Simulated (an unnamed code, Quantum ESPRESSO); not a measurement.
## KBr (Pm-3m): faulty phonon inputs

What do faulty inputs do to a phonon run on KBr (Pm-3m)?

Program: Quantum ESPRESSO 7.5. Level of theory: DFT LDA, scalar-relativistic, plane waves, JTH PAW pseudopotentials. Results are calculated unless marked as measured.

## Step 1: The structure

The structure is cubic, space group Pm-3m (No. 221). The conventional cell has a = 3.833 Å, b = 3.833 Å, c = 3.833 Å, α = 90.00°, β = 90.00°, γ = 90.00°. K has 8 Br at 3.32 Å nearest. Nearest to Br lie 8 K at 3.32 Å. Farther neighbours and most contacts between anions are not listed.

## Step 2: Ground state

The response is built on this ground state, so it is converged far tighter than an energy would need. With a gap, occupations are fixed, which also allows the response to an electric field.

scf.in

```
&CONTROL
  calculation = 'scf'
  prefix      = 'x'
  outdir      = './tmp'
  pseudo_dir  = './pseudo'
  tprnfor     = .true.
  tstress     = .true.
/
&SYSTEM
  ibrav       = 0
  nat         = 2
  ntyp        = 2
  ecutwfc     = 40.0
  ecutrho     = 200.0
  occupations = 'fixed'
  nbnd        = 10
/
&ELECTRONS
  conv_thr         = 1.0d-12
  mixing_beta      = 0.7
  electron_maxstep = 100
/
ATOMIC_SPECIES
 K      39.0983  K.upf
 Br     79.9040  Br.upf
CELL_PARAMETERS angstrom
     3.832695649    0.000000000    0.000000000
     0.000000000    3.832695649    0.000000000
     0.000000000    0.000000000    3.832695649
ATOMIC_POSITIONS crystal
 K      0.000000000   0.000000000   0.000000000
 Br     0.500000000   0.500000000   0.500000000
K_POINTS automatic
 6 6 6 0 0 0
```

On the command line:

```console
$ OMP_NUM_THREADS=1 mpirun -n 2 pw.x -nk 2 -in scf.in > scf.out
```

Output:

```text
[banners, grids, parts of the stress and lines that vanish by symmetry left out]
Program PWSCF v.7.5
     file K.upf: wavefunction(s)  3S 4S 3P 4P 0D renormalized
     file Br.upf: wavefunction(s)  4S 0S 4P 0P renormalized
[...]
kinetic-energy cutoff     =      40.0000  Ry
     charge density cutoff     =     200.0000  Ry
     scf convergence threshold =      1.0E-12
[...]
Exchange-correlation= SLA PW NOGX NOGC
                           (   1   4   0   0   0   0   0)
[...]
48 Sym. Ops., with inversion, found
[...]
number of k points=    20
[...]
End of self-consistent calculation
[...]
highest occupied, lowest unoccupied level (ev):     3.4311    7.4414
!    total energy              =    -307.81711732 Ry
[...]
convergence has been achieved in  20 iterations
[...]
atom    1 type  1   force =     0.00000000    0.00000000    0.00000000
     atom    2 type  2   force =     0.00000000    0.00000000    0.00000000
     Total force =     0.000000     Total SCF correction =     0.000000
[...]
total   stress  (Ry/bohr**3)                   (kbar)     P=        0.10
[...]
XML data file, charge density, pseudopotentials, collected wavefunctions

   JOB DONE.
```

The job ended after 6.9 s (2 MPI ranks of Intel Xeon Platinum 8488C (Sapphire Rapids), shared host; 11 s of CPU time).

This step gave:

| Item | Value |
| --- | --- |
| volume per atom | 28.15 Å³ |
| pressure | 0.01 GPa |
| gap on the k-mesh | 4.010 eV |

The cell stands at 0.01 GPa, close enough for phonons.

## Step 3: Phonons on a q mesh

Linear response treats each wavevector in the unit cell, with no supercell; the 2×2×2 mesh fixes the range of the force constants to be had.

ph.in

```
phonons
&INPUTPH
  prefix = 'x'
  outdir = './tmp'
  fildyn = 'x.dyn'
  tr2_ph = 1.0d-18
  epsil  = .true.
  ldisp  = .true.
  nq1    = 2
  nq2    = 2
  nq3    = 2
/
```

On the command line:

```console
$ OMP_NUM_THREADS=1 mpirun -n 2 ph.x -nk 2 -in ph.in > ph.out
```

Output:

```text
[banners, grids, parts of the stress and lines that vanish by symmetry left out]
[banner, memory and clock lines left out]
Program PHONON v.7.5

     ./tmp/x.save/

     file K.upf: wavefunction(s)  3S 4S 3P 4P 0D renormalized
     file Br.upf: wavefunction(s)  4S 0S 4P 0P renormalized

     IMPORTANT: XC functional enforced from input :
     Exchange-correlation= PW
                           (   1   4   0   0   0   0   0)
     Any further DFT definition will be discarded
     Please, verify this is what you really want

     G-vector sticks info

     Check: negative core charge=   -0.000017

     negative rho (up, down):  4.301E-05 0.000E+00
     Reading collected, re-writing distributed wavefunctions in ./tmp/

     Dynamical matrices for ( 2, 2, 2)  uniform grid of q-points
     (   4 q-points):
       N         xq(1)         xq(2)         xq(3)
       1   0.000000000   0.000000000   0.000000000
       2   0.000000000   0.000000000  -0.500000000
[...]
Number and degeneracy of irreps per q-point
       N         xq(1)         xq(2)         xq(3)   N irreps
       1   0.000000000   0.000000000   0.000000000       2
        3   3
       2   0.000000000   0.000000000  -0.500000000       4
[...]
3   0.000000000  -0.500000000  -0.500000000       4
[...]
4  -0.500000000  -0.500000000  -0.500000000       2
        3   3

     Calculation of q =    0.0000000   0.0000000   0.0000000

     phonons

     bravais-lattice index     =            0
     lattice parameter (alat)  =       7.2427  a.u.
     unit-cell volume          =     379.9353 (a.u.)^3
     number of atoms/cell      =            2
     number of atomic types    =            2
     kinetic-energy cut-off    =      40.0000  Ry
     charge density cut-off    =     200.0000  Ry
     convergence threshold     =      1.0E-18
     beta                      =       0.7000
     number of iterations used =            4
     Exchange-correlation= PW
                           (   1   4   0   0   0   0   0)

     celldm(1)=    7.24275  celldm(2)=    0.00000  celldm(3)=    0.00000
     celldm(4)=    0.00000  celldm(5)=    0.00000  celldm(6)=    0.00000

     crystal axes: (cart. coord. in units of alat)
               a(1) = (  1.0000  0.0000  0.0000 )
               a(2) = (  0.0000  1.0000  0.0000 )
               a(3) = (  0.0000  0.0000  1.0000 )

     reciprocal axes: (cart. coord. in units 2 pi/alat)
               b(1) = (  1.0000  0.0000  0.0000 )
               b(2) = (  0.0000  1.0000  0.0000 )
               b(3) = (  0.0000  0.0000  1.0000 )

     Atoms inside the unit cell:

     Cartesian axes

     site n.  atom      mass           positions (alat units)
        1  K      39.0983   tau(    1) = (    0.00000    0.00000    0.00000  )
        2  Br     79.9040   tau(    2) = (    0.50000    0.50000    0.50000  )

     Computing dynamical matrix for
                    q = (   0.0000000   0.0000000   0.0000000 )

     49 Sym.Ops. (with q -> -q+G )

     G cutoff =  265.7521  (  18037 G-vectors)     FFT grid: ( 36, 36, 36)
     G cutoff =  212.6017  (  13037 G-vectors)  smooth grid: ( 30, 30, 30)
     number of k points=    20

     PseudoPot. # 1 for K  read from file:
     ./pseudo/K.upf
     Pseudo is Projector augmented-wave + core cor, Zval =  9.0
     Shape of augmentation charge: SINC**2

     PseudoPot. # 2 for Br read from file:
     ./pseudo/Br.upf
     Pseudo is Projector augmented-wave + core cor, Zval =  7.0
     Shape of augmentation charge: BESSEL

     Mode symmetry, O_h (m-3m)  point group:

     Electric field:
     Dielectric constant
     Born effective charges in two ways

     Atomic displacements:
     There are    2 irreducible representations

     Representation     1      3 modes -  To be done

     Representation     2      3 modes -  To be done

     Alpha used in Ewald sum =   2.0000

     negative rho (up, down):  4.301E-05 0.000E+00

     Electric Fields Calculation

      thresh= 1.000E-02 alpha_mix =  0.700 |ddv_scf|^2 =  2.477E-07

      [... iterations left out ...]
      thresh= 5.036E-10 alpha_mix =  0.700 |ddv_scf|^2 =  3.015E-19

     End of electric fields calculation

          Dielectric constant in cartesian axis

          (       3.147080301       0.000000000       0.000000000 )
          (       0.000000000       3.147080301       0.000000000 )
          (       0.000000000       0.000000000       3.147080301 )

          Effective charges (d Force / dE) in cartesian axis without acoustic sum rule applied (asr)

           atom    1  K     Mean Z*:        1.19606
      Ex  (        1.19606        0.00000        0.00000 )
      Ey  (        0.00000        1.19606        0.00000 )
      Ez  (        0.00000        0.00000        1.19606 )
           atom    2  Br    Mean Z*:       -1.20316
      Ex  (       -1.20316        0.00000        0.00000 )
      Ey  (        0.00000       -1.20316        0.00000 )
      Ez  (        0.00000        0.00000       -1.20316 )

          Effective charges Sum: Mean:       -0.00710
             -0.00710        0.00000        0.00000
              0.00000       -0.00710        0.00000
              0.00000        0.00000       -0.00710

          Effective charges (d Force / dE) in cartesian axis with asr applied:
           atom    1  K     Mean Z*:        1.19961
      E*x (        1.19961        0.00000        0.00000 )
      E*y (        0.00000        1.19961        0.00000 )
      E*z (        0.00000        0.00000        1.19961 )
           atom    2  Br    Mean Z*:       -1.19961
      E*x (       -1.19961        0.00000        0.00000 )
      E*y (        0.00000       -1.19961        0.00000 )
      E*z (        0.00000        0.00000       -1.19961 )

     Representation #   1 modes #   1   2   3

     Self-consistent Calculation

[...]
[... iterations left out ...]
[...]
End of self-consistent calculation

     Convergence has been achieved

     Representation #   2 modes #   4   5   6

     Self-consistent Calculation

[...]
End of self-consistent calculation

     Convergence has been achieved

     Number of q in the star =    1
     List of q in the star:
[...]
Dielectric constant in cartesian axis

          (       3.147080301       0.000000000       0.000000000 )
          (       0.000000000       3.147080301       0.000000000 )
          (       0.000000000       0.000000000       3.147080301 )

          Effective charges (d Force / dE) in cartesian axis without acoustic sum rule applied (asr)

           atom    1  K     Mean Z*:        1.19606
      Ex  (        1.19606        0.00000        0.00000 )
      Ey  (        0.00000        1.19606        0.00000 )
      Ez  (        0.00000        0.00000        1.19606 )
           atom    2  Br    Mean Z*:       -1.20316
      Ex  (       -1.20316        0.00000        0.00000 )
      Ey  (        0.00000       -1.20316        0.00000 )
      Ez  (        0.00000        0.00000       -1.20316 )

          Effective charges Sum: Mean:       -0.00710
             -0.00710        0.00000        0.00000
              0.00000       -0.00710        0.00000
              0.00000        0.00000       -0.00710

          Effective charges (d Force / dE) in cartesian axis with asr applied:
           atom    1  K     Mean Z*:        1.19961
      E*x (        1.19961        0.00000        0.00000 )
      E*y (        0.00000        1.19961        0.00000 )
      E*z (        0.00000        0.00000        1.19961 )
           atom    2  Br    Mean Z*:       -1.19961
      E*x (       -1.19961        0.00000        0.00000 )
      E*y (        0.00000       -1.19961        0.00000 )
      E*z (        0.00000        0.00000       -1.19961 )

          Effective charges (d P / du) in cartesian axis

           atom      1K
      Px  (        1.19606        0.00000        0.00000 )
      Py  (        0.00000        1.19606        0.00000 )
      Pz  (        0.00000        0.00000        1.19606 )
           atom      2Br
      Px  (       -1.20316        0.00000        0.00000 )
      Py  (        0.00000       -1.20316        0.00000 )
      Pz  (        0.00000        0.00000       -1.20316 )

     Diagonalizing the dynamical matrix

     q = (    0.000000000   0.000000000   0.000000000 )

 **************************************************************************
     freq (    1) =       0.053830 [THz] =       1.795566 [cm-1]
     freq (    2) =       0.053830 [THz] =       1.795566 [cm-1]
     freq (    3) =       0.053830 [THz] =       1.795566 [cm-1]
     freq (    4) =       3.185944 [THz] =     106.271643 [cm-1]
     freq (    5) =       3.185944 [THz] =     106.271643 [cm-1]
     freq (    6) =       3.185944 [THz] =     106.271643 [cm-1]
 **************************************************************************

     Mode symmetry, O_h (m-3m)  point group:

     freq (   1-   3) =          1.8  [cm-1]   --> T_1u G_15  G_4- I
     freq (   4-   6) =        106.3  [cm-1]   --> T_1u G_15  G_4- I

     Calculation of q =    0.0000000   0.0000000  -0.5000000
     [... set-up and bands at k+q left out ...]

     Mode symmetry, D_4h(4/mmm) point group:

     Atomic displacements:
     There are    4 irreducible representations

[...]
Message from routine init_vloc:
     Interpolation table for Vloc re-allocated

     Alpha used in Ewald sum =   2.0000

     negative rho (up, down):  4.301E-05 0.000E+00

     Representation #   1 mode #   1

[...]
Convergence has been achieved

     Representation #   2 modes #   2   3

[...]
Convergence has been achieved

     Representation #   3 mode #   4

[...]
Convergence has been achieved

     Representation #   4 modes #   5   6

[...]
Convergence has been achieved

     Number of q in the star =    3
     List of q in the star:
[...]
Diagonalizing the dynamical matrix

     q = (    0.000000000   0.000000000  -0.500000000 )

[...]
freq (    1) =       1.732547 [THz] =      57.791544 [cm-1]
     freq (    2) =       1.732547 [THz] =      57.791544 [cm-1]
     freq (    3) =       2.443861 [THz] =      81.518439 [cm-1]
     freq (    4) =       2.443861 [THz] =      81.518439 [cm-1]
     freq (    5) =       3.314493 [THz] =     110.559580 [cm-1]
     freq (    6) =       4.706907 [THz] =     157.005515 [cm-1]
[...]
Mode symmetry, D_4h(4/mmm) point group:

     freq (   1-   2) =         57.8  [cm-1]   --> E_g  X_5  M_5
     freq (   3-   4) =         81.5  [cm-1]   --> E_u  X_5' M_5'
     freq (   5-   5) =        110.6  [cm-1]   --> A_1g X_1  M_1
     freq (   6-   6) =        157.0  [cm-1]   --> A_2u X_4' M_4'

     Calculation of q =    0.0000000  -0.5000000  -0.5000000
     [... set-up and bands at k+q left out ...]

     Mode symmetry, D_4h(4/mmm) point group:

     Atomic displacements:
     There are    4 irreducible representations

[...]
Alpha used in Ewald sum =   2.0000

     negative rho (up, down):  4.301E-05 0.000E+00

     Representation #   1 mode #   1

[...]
Convergence has been achieved

     Representation #   2 mode #   2

[...]
Convergence has been achieved

     Representation #   3 modes #   3   4

[...]
Convergence has been achieved

     Representation #   4 modes #   5   6

[...]
Convergence has been achieved

     Number of q in the star =    3
     List of q in the star:
[...]
3  -0.500000000   0.000000000  -0.500000000

     Diagonalizing the dynamical matrix

     q = (    0.000000000  -0.500000000  -0.500000000 )

[...]
freq (    1) =       1.479325 [THz] =      49.344957 [cm-1]
     freq (    2) =       2.286091 [THz] =      76.255777 [cm-1]
     freq (    3) =       2.564361 [THz] =      85.537887 [cm-1]
     freq (    4) =       2.564361 [THz] =      85.537887 [cm-1]
     freq (    5) =       3.906277 [THz] =     130.299385 [cm-1]
     freq (    6) =       3.906277 [THz] =     130.299385 [cm-1]
[...]
Mode symmetry, D_4h(4/mmm) point group:

     freq (   1-   1) =         49.3  [cm-1]   --> B_1u X_2' M_2'
     freq (   2-   2) =         76.3  [cm-1]   --> A_2u X_4' M_4'
     freq (   3-   4) =         85.5  [cm-1]   --> E_u  X_5' M_5'
     freq (   5-   6) =        130.3  [cm-1]   --> E_u  X_5' M_5'

     Calculation of q =   -0.5000000  -0.5000000  -0.5000000
     [... set-up and bands at k+q left out ...]

     Mode symmetry, O_h (m-3m)  point group:

     Atomic displacements:
     There are    2 irreducible representations

     Representation     1      3 modes -  To be done

     Representation     2      3 modes -  To be done

     Alpha used in Ewald sum =   2.0000

     negative rho (up, down):  4.301E-05 0.000E+00

     Representation #   1 modes #   1   2   3

     Self-consistent Calculation

[...]
[... iterations left out ...]
[...]
End of self-consistent calculation

     Convergence has been achieved

     Representation #   2 modes #   4   5   6

     Self-consistent Calculation

      thresh= 1.000E-02 alpha_mix =  0.700 |ddv_scf|^2 =  2.082E-06

      [... iterations left out ...]
      thresh= 2.600E-10 alpha_mix =  0.700 |ddv_scf|^2 =  7.672E-21

     End of self-consistent calculation

     Convergence has been achieved

     Number of q in the star =    1
     List of q in the star:
          1  -0.500000000  -0.500000000  -0.500000000

     Diagonalizing the dynamical matrix

     q = (   -0.500000000  -0.500000000  -0.500000000 )

 **************************************************************************
     freq (    1) =       2.892519 [THz] =      96.484037 [cm-1]
     freq (    2) =       2.892519 [THz] =      96.484037 [cm-1]
     freq (    3) =       2.892519 [THz] =      96.484037 [cm-1]
     freq (    4) =       3.528249 [THz] =     117.689712 [cm-1]
     freq (    5) =       3.528249 [THz] =     117.689712 [cm-1]
     freq (    6) =       3.528249 [THz] =     117.689712 [cm-1]
 **************************************************************************

     Mode symmetry, O_h (m-3m)  point group:

     freq (   1-   3) =         96.5  [cm-1]   --> T_2g G_25' G_5+
     freq (   4-   6) =        117.7  [cm-1]   --> T_1u G_15  G_4-
```

Run time: 5 min. Hardware: 2 MPI ranks.

This step gave:

* miss of the charge sum rule: 0.007100 e
* largest acoustic frequency at the zone centre before the sum rule: 1.8 cm⁻¹
* highest optical zone-centre mode (no LO-TO term): 106.3 cm⁻¹
* lowest optical zone-centre mode: 106.3 cm⁻¹
* mean high-frequency dielectric constant: 3.147
* largest Born charge in size (third of the trace): 1.203 e
* lowest mode on the q mesh (acoustic ones at the zone centre apart): 49.34 cm⁻¹

(Part 1 of 2 ends here.)

[Host names and launcher messages were left out of these logs when they were recorded.]

[Logs are printed without paths, hosts, clocks, repeated set-up lines and the standing remarks that a program may print on its own settings, such as how far it seeks lower states.]

[Hosts, paths, dates, database ids (printed as entryN), source tags and the programs' standing remarks are cut or masked in the printed files.]
